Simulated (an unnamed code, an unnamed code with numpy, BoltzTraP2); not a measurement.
# CuCl: hole mobility, acoustic against temperature, fitted and tested on a withheld row

System: CuCl, 1 Cu and 1 Cl in the cell, space group F-43m. Cell as run: a = 3.682, b = 3.682, c = 3.682 Å, angles 60.0, 60.0, 60.0°, 2 atoms. From the study “What limits the mobility in CuCl”.

Method: DFT LDA, scalar-relativistic, plane waves, PAW (unnamed code). Settings shared by all rows: cutoff 420 eV. The relaxation-time mobilities include in-scattering, computed again from the inputs after a first pass without it. The continuum model cannot tell whether a carrier traps itself on a few atoms, as holes do in many halides and oxides. Two models stand side by side: the polaron model dresses the carrier and counts polar modes alone, while the relaxation-time model keeps the bare mass and adds acoustic and impurity scattering, so their mobilities need not agree. Hellwarth's formula also reads low where kT is well under the phonon energy, by about 3kT/2ħω. These are closed-form models on parabolic, isotropic bands, good for trends.

Models at n = N_ionised = 1e16 cm^-3; no intervalley or optical deformation scattering.

The table, with one value held back:

```
temperature (K)  hole mobility, acoustic (cm²/Vs)
            100                             701.0
            150                             382.0
            200                             248.0
            300                             135.0
            400                              87.6
            500                              62.7
            700                                 ?
```

What hole mobility, acoustic should the row at temperature = 700 K hold? Fit a suitable law to the other rows.

**Law.** Phonon-limited mobilities often follow a power of the temperature over a limited range, a straight line of ln μ against ln T. Only rows from 200 K up are used. In symbols, ln μ = c0 + c1 ln T, with hole mobility, acoustic in cm²/Vs.

**Fit.** Least squares on 4 rows: the means are 5.80205 for ln T and 4.75748 for ln μ; the sums about the means are Sxx = 0.469506 and Sxy = -0.704652. So c1 = Sxy/Sxx = -1.5008 and c0 = 4.75748 − c1 × 5.80205 = 13.465.

```csv
temperature (K),ln T,ln μ,computed,fit,computed − fit
200,5.2983,5.5134,248.0,247.97,0.03
300,5.7038,4.9053,135.0,134.93,0.07
400,5.9915,4.4728,87.6,87.62,-0.02
500,6.2146,4.1384,62.7,62.69,0.01
```

The exponent is c1 = -1.5, so μ goes as T^-1.5 over this range. This recovers the T^(−3/2) law that the deformation-potential formula has built in.

**Prediction.** At temperature = 700 K, ln T = 6.5511, the fit gives ln μ = 3.6331, so the law predicts 37.83 cm²/Vs. The computed value is 37.8 cm²/Vs, within one unit of its last digit of the prediction. The row lies beyond the fitted rows, so this is an extrapolation.

Wall times in the study that this comes from, which may hold more runs than are used here (LDA, CuCl, 2 atoms), all on 2 threads of Arm Neoverse V2, shared host:

| program | run | k-mesh | cutoff | dense mesh | runs | wall time |
| --- | --- | --- | --- | --- | --- | --- |
| unnamed code | SCF | 6×6×6 | 420 eV | – | 1 | 1.7 s |
| unnamed code | cell relaxation | 12×12×12 | 420 eV | – | 1 | 47 s |
| unnamed code | cell relaxation | 9×9×9 | 420 eV | – | 2 | 6.7 to 14 s each |
| unnamed code | SCF, dense-mesh levels and bands, from a saved state | 9×9×9 | 420 eV | 14×14×14 | 1 | 9.8 s |
| unnamed code | SCF and states at listed k-points, from a saved state | 9×9×9 | 420 eV | – | 1 | 5.4 s |
| BoltzTraP2 | BoltzTraP2 interpolation and integration | – | – | 14×14×14 | 1 | 4.7 s |
| unnamed code | relaxation of atoms and states at listed k-points | 8×8×8 | 420 eV | – | 6 | 2.8 to 46 s each |
| unnamed code | SCF | 8×8×8 | 420 eV | – | 1 | 1.9 s |
| unnamed code | DFPT phonons | 9×9×9 | 420 eV | – | 1 | 95 s |

[Launcher and loader lines and one remark on files are left out of these logs.]

[Logs are printed without paths, hosts, clocks, repeated set-up lines and the standing remarks that a program may print on its own settings, such as how far it seeks lower states.]

[Hosts, paths, dates, database ids (printed as entryN), source tags and the programs' standing remarks are cut or masked in the printed files.]
